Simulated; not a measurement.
## Collinear magnetic orders of ZrMn2

Wanted: the moments of ZrMn2 and the energy of each order that was tried.

Main program and level: unnamed code; PBE; plane-wave spin-polarised DFT, collinear, default PAW files, self-consistent single point.

Most raw output is cut from this account.

In doubt: couplings from runs with rigid moments are approximate, which bears on exchange couplings and what follows from them.

### Step 1. The starting structure

It takes space group Fd-3m (No. 227, cubic). The conventional cell has a = 7.016 Å, b = 7.016 Å, c = 7.016 Å, α = 90.00°, β = 90.00°, γ = 90.00°. Nearest to Zr lie 12 Mn at 2.91 Å and 4 Zr at 3.04 Å. Nearest to Mn lie 6 Mn at 2.48 Å and 6 Zr at 2.91 Å. Farther neighbours are not listed.

Structure file:

```cif
data_structure
_symmetry_space_group_name_H-M 'P 1'
_symmetry_Int_Tables_number 1
_cell_length_a 4.9613
_cell_length_b 4.9613
_cell_length_c 4.9613
_cell_angle_alpha 60.000
_cell_angle_beta 60.000
_cell_angle_gamma 60.000
_cell_volume 86.35
loop_
_atom_site_label
_atom_site_type_symbol
_atom_site_fract_x
_atom_site_fract_y
_atom_site_fract_z
_atom_site_occupancy
Zr1 Zr 0.00000 0.00000 0.00000 1
Zr2 Zr 0.25000 0.25000 0.25000 1
Mn3 Mn 0.62500 0.62500 0.62500 1
Mn4 Mn 0.12500 0.62500 0.62500 1
Mn5 Mn 0.62500 0.12500 0.62500 1
Mn6 Mn 0.62500 0.62500 0.12500 1
```

### Step 2. Order 1, typed as ferro ++++

A self-consistent run from these starting moments shows which magnetic state they lead to.

All moments start parallel, the simplest order.

input.yaml

```yaml
crystal:
  lattice:
    - [0.0, 3.5081745891, 3.5081745891]
    - [3.5081745891, 0.0, 3.5081745891]
    - [3.5081745891, 3.5081745891, 0.0]
  atoms:
    - { symbol: Zr, position: [0.0, 0.0, 0.0] }
    - { symbol: Zr, position: [0.25, 0.25, 0.25] }
    - { symbol: Mn, position: [0.625, 0.625, 0.625], spin: 3.5 }
    - { symbol: Mn, position: [0.125, 0.625, 0.625], spin: 3.5 }
    - { symbol: Mn, position: [0.625, 0.125, 0.625], spin: 3.5 }
    - { symbol: Mn, position: [0.625, 0.625, 0.125], spin: 3.5 }
magnetization:
  spin_polarized: true
kpoints:
  mp_grid: { grid: [12, 12, 12] }
hamiltonian:
  xc: pbe
scf:
  occupations: { method: fermi_dirac, width: 0.1 }
  lower_state_search: "off"
checkpoint:
  write: ground.run
  compress: false
  write_wavefunctions: false
  write_every: 100000
```

Started as:

```bash
$ dft run input.yaml --threads 4 --pin off --max-ram 8192MiB --backend cpu --events-out ev --progress --plain --runs-dir out
```

Run time: 14 s. Hardware: 4 threads of Arm Neoverse V2, shared host; peak memory 0.79 GiB; 53 s of CPU time.

Site moment by atom:

| atom | site moment (μB) |
| --- | --- |
| Zr1 | -0.184 |
| Zr2 | -0.184 |
| Mn3 | 0.865 |
| Mn4 | 0.865 |
| Mn5 | 0.865 |
| Mn6 | 0.865 |

The run ends ferrimagnetic, with moments up to 0.865 μB.

### Step 3. Order 2, typed as antiferro ++−−

Opposed moments come next; the k mesh has the same density, so that energies compare.

Changes to input.yaml since step 2:

```diff
@@ -10,4 +10,4 @@
     - { symbol: Mn, position: [0.125, 0.625, 0.625], spin: 3.5 }
-    - { symbol: Mn, position: [0.625, 0.125, 0.625], spin: 3.5 }
-    - { symbol: Mn, position: [0.625, 0.625, 0.125], spin: 3.5 }
+    - { symbol: Mn, position: [0.625, 0.125, 0.625], spin: -3.5 }
+    - { symbol: Mn, position: [0.625, 0.625, 0.125], spin: -3.5 }
 magnetization:
```

Wall time 51 s (4 threads); peak memory 1.9 GiB; 3.3 min of CPU time.

Site moment by atom:

| atom | site moment (μB) |
| --- | --- |
| Zr1 | 0.00 |
| Zr2 | 0.00 |
| Mn3 | 1.01 |
| Mn4 | 1.01 |
| Mn5 | -1.01 |
| Mn6 | -1.01 |

The run ends antiferromagnetic, with moments up to 1.01 μB, 10.2 meV an atom above the first run in free energy.

### Step 4. Run 3 (antiferro q=(0,1/2,1/2) +−+−+−−+)

Wavevectors q are in fractions of the reciprocal vectors of the first cell as typed.

The cell is doubled to 12 atoms to hold this order.

input.yaml, the sections that differ from step 3:

```yaml
crystal:
  lattice:
    - [0.0, 3.5081745891, 3.5081745891]
    - [7.0163491782, 0.0, 7.0163491782]
    - [7.0163491782, 3.5081745891, 3.5081745891]
  atoms:
    - { symbol: Zr, position: [0.0, 0.0, 0.0] }
    - { symbol: Zr, position: [0.0, 0.5, 0.0] }
    - { symbol: Zr, position: [0.25, 0.0, 0.25] }
    - { symbol: Zr, position: [0.25, 0.5, 0.25] }
    - { symbol: Mn, position: [0.625, 0.0, 0.625], spin: 3.5 }
    - { symbol: Mn, position: [0.625, 0.5, 0.625], spin: -3.5 }
    - { symbol: Mn, position: [0.125, 0.0, 0.625], spin: 3.5 }
    - { symbol: Mn, position: [0.125, 0.5, 0.625], spin: -3.5 }
    - { symbol: Mn, position: [0.625, 0.75, 0.625], spin: 3.5 }
    - { symbol: Mn, position: [0.625, 0.25, 0.625], spin: -3.5 }
    - { symbol: Mn, position: [0.625, 0.25, 0.125], spin: -3.5 }
    - { symbol: Mn, position: [0.625, 0.75, 0.125], spin: 3.5 }
kpoints:
  mp_grid: { grid: [12, 6, 12] }
# magnetization, hamiltonian, scf, checkpoint: as in step 3
```

Run time: 3.9 min. Hardware: 4 threads; peak memory 3.6 GiB.

Site moment by atom:

| atom | site moment (μB) |
| --- | --- |
| Zr1 | 0.03 |
| Zr2 | -0.03 |
| Zr3 | 0.03 |
| Zr4 | -0.03 |
| Mn5 | 1.22 |
| Mn6 | -1.22 |
| Mn7 | 1.22 |
| Mn8 | -1.22 |
| Mn9 | 0.00 |
| Mn10 | 0.00 |
| Mn11 | 0.00 |
| Mn12 | 0.00 |

The run ends antiferromagnetic, with moments up to 1.22 μB; some typed moments fell under 0.15 μB, 8.81 meV an atom above the first run in free energy.

### Step 5. Run 4 (antiferro q=(0,1/2,1/2) +−+−+−+−)

The density is converged from the given moments; the state reached depends on that start.

The cell is doubled to 12 atoms to hold this order.

Changes to input.yaml since step 4:

```diff
@@ -16,4 +16,4 @@
     - { symbol: Mn, position: [0.625, 0.25, 0.625], spin: -3.5 }
-    - { symbol: Mn, position: [0.625, 0.25, 0.125], spin: -3.5 }
-    - { symbol: Mn, position: [0.625, 0.75, 0.125], spin: 3.5 }
+    - { symbol: Mn, position: [0.625, 0.25, 0.125], spin: 3.5 }
+    - { symbol: Mn, position: [0.625, 0.75, 0.125], spin: -3.5 }
 magnetization:
```

The job ended after 81 s (4 threads; peak memory 2.3 GiB).

The run ends antiferromagnetic, with moments up to 1.04 μB, 6.90 meV an atom above the first run in free energy.

### Step 6. The states side by side

Lowest of the starts tried; no proof of the ground state; «order kept» is no where a typed moment turned over or fell under 0.15 μB. Ranking, by row:

| typed order | final state | order kept | energy over the lowest (meV an atom) | energy (meV a magnetic atom) | largest moment (μB) | net moment (μB a cell) | atoms |
| --- | --- | --- | --- | --- | --- | --- | --- |
| ferro ++++ | ferrimagnetic | yes | 0 | 0 | 0.865 | 2.891 | 6 |
| antiferro q=(0,1/2,1/2) +-+-+-+- | antiferromagnetic | yes | 6.9 | 10.35 | 1.041 | 0 | 12 |
| antiferro q=(0,1/2,1/2) +-+-+--+ | antiferromagnetic | no | 8.811 | 13.22 | 1.224 | 0 | 12 |
| antiferro ++-- | antiferromagnetic | yes | 10.23 | 15.34 | 1.007 | -0.001 | 6 |

### Step 7. Do the couplings give these energies?

Couplings from a run on the lowest state (rigid moments), the nearest shells, then any above a tenth of the largest J:

| pair | distance (Å) | mean J (meV) | range within the shell (meV) |
| --- | --- | --- | --- |
| Mn–Mn | 2.48 | 1.06 | 0 |
| Mn–Mn | 4.30 | 0.130 | 0 |
| Mn–Mn | 4.96 | -0.0480 | 0.34 |
| Mn–Mn | 5.55 | 0.288 | 0 |
| Mn–Mn | 6.56 | 0.0942 | 0 |
| Mn–Mn | 7.02 | 0.295 | 0 |

With E = −Σ J e·e over ordered pairs, summed pair by pair out to 7.44 Å, the orders cost (meV a magnetic atom):

| typed order | self-consistent | from the couplings |
| --- | --- | --- |
| ferro ++++ | 0.0 | 0.0 |
| antiferro q=(0,1/2,1/2) +-+-+-+- | 10.3 | 10.7 |
| antiferro ++-- | 15.3 | 17.8 |

### Step 8. What came out

```yaml
lowest_state_found: ferrimagnetic (typed ferro ++++)
largest_site_moment_in_that_state: 0.865 μB
net_moment_a_cell_in_that_state: 2.89 μB
next_state: antiferromagnetic, 10.3 meV a magnetic atom higher
```

Of the runs that finished, the ferrimagnetic state from the start «ferro ++++» lies lowest, with moments up to 0.865 μB, 10 meV a magnetic atom below the next, an antiferromagnetic state. 1 of 4 starts lost or turned typed moments, so their energies belong to the state reached, not the one typed. The couplings rank the orders as the self-consistent runs do; the largest miss is 2.47 meV, on an order at 15.3 meV. These are free energies at a smearing of 0.1 eV; extrapolated to zero width the step to the next state is 15.5 meV a magnetic atom.

**Limits.** Only free energies at a smearing of 0.1 eV are compared; with states at the Fermi level the differences shift at zero width. Only 4 distinct collinear end states were compared; further patterns, canted and longer-period orders are not in the ranking. The cell is a computed entry of a database, at its computed volume; whether it is the phase that this substance takes at low temperature was not checked, so the results belong to this structure alone. The program's own search for lower states was off in the run that this rests on.

[Logs and program files are shortened in this print: banners, set-up blocks, solver, clock and traceback lines can be left out without a mark of their own.]

[Logs are printed without paths, hosts, clocks, repeated set-up lines and the standing remarks that a program may print on its own settings, such as how far it seeks lower states.]

[Hosts, paths, dates, database ids (printed as entryN), source tags and the programs' standing remarks are cut or masked in the printed files.]

[Where a cell is said to come from a database of computed structures, the database is the Materials Project.]
